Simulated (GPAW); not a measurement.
Records of electronic-structure calculations.

```cif
data_agcl
_symmetry_space_group_name_H-M 'Fm-3m'
_symmetry_Int_Tables_number 225
_cell_length_a 5.4700
_cell_length_b 5.4700
_cell_length_c 5.4700
_cell_angle_alpha 90.000
_cell_angle_beta 90.000
_cell_angle_gamma 90.000
_cell_volume 163.67
loop_
_atom_site_label
_atom_site_type_symbol
_atom_site_symmetry_multiplicity
_atom_site_Wyckoff_symbol
_atom_site_fract_x
_atom_site_fract_y
_atom_site_fract_z
_atom_site_occupancy
Ag1 Ag 4 a 0.00000 0.00000 0.00000 1
Cl1 Cl 4 b 0.50000 0.00000 0.00000 1
_calc_subject 'AgCl (Chlorargyrite): optical spectrum from first principles'
_calc_method 'DFT, PBE, plane-wave PAW (GPAW data sets), scalar-relativistic, RPA, optical limit (and 1 further level or step)'
_calc_program 'GPAW 26.7.0'
_calc_settings_of_one_run 'response mesh 11×11×11, line width 0.15 eV, local field cutoff 50 eV, cutoff 500 eV, RPA kernel'
_calc_cost '2 runs, 50 s in all on 1 thread of Arm Neoverse V2, shared host (the runs of this entry)'
_calc_notes 'The database entry behind the starting cell differs from later determinations by our own check (an axis about 1.4 % short against later determinations). In this version of GPAW the matrix elements of the optical limit are incomplete, which can lower ε − 1 by up to a tenth where first-row anions or d states rule, and shift it by more in d metals. Excitons and phonon-assisted transitions are missing; PBE gaps are as a rule too small, which pulls the onset down and ε∞ up. Distinct maxima of Im ε, read by a parabola through the highest points, lie at 4.74 eV (7.6), 6.39 eV (4.5), 8.61 eV (4.4) and 10.19 eV (3.5).'
_calc_electronic_dielectric_constant_eps_infinity_mean_over_x_y_and_z_by_symmetry_where_fewer_were_run_rpa '4.92'
_calc_main_peak_of_im_epsilon_first_axis '4.74 eV'
```

[Machine, clock and banner lines and Python warnings are left out of the logs.]

[Logs are printed without paths, hosts, clocks, repeated set-up lines and the standing remarks that a program may print on its own settings, such as how far it seeks lower states.]

[Hosts, paths, dates, database ids (printed as entryN), source tags and the programs' standing remarks are cut or masked in the printed files.]
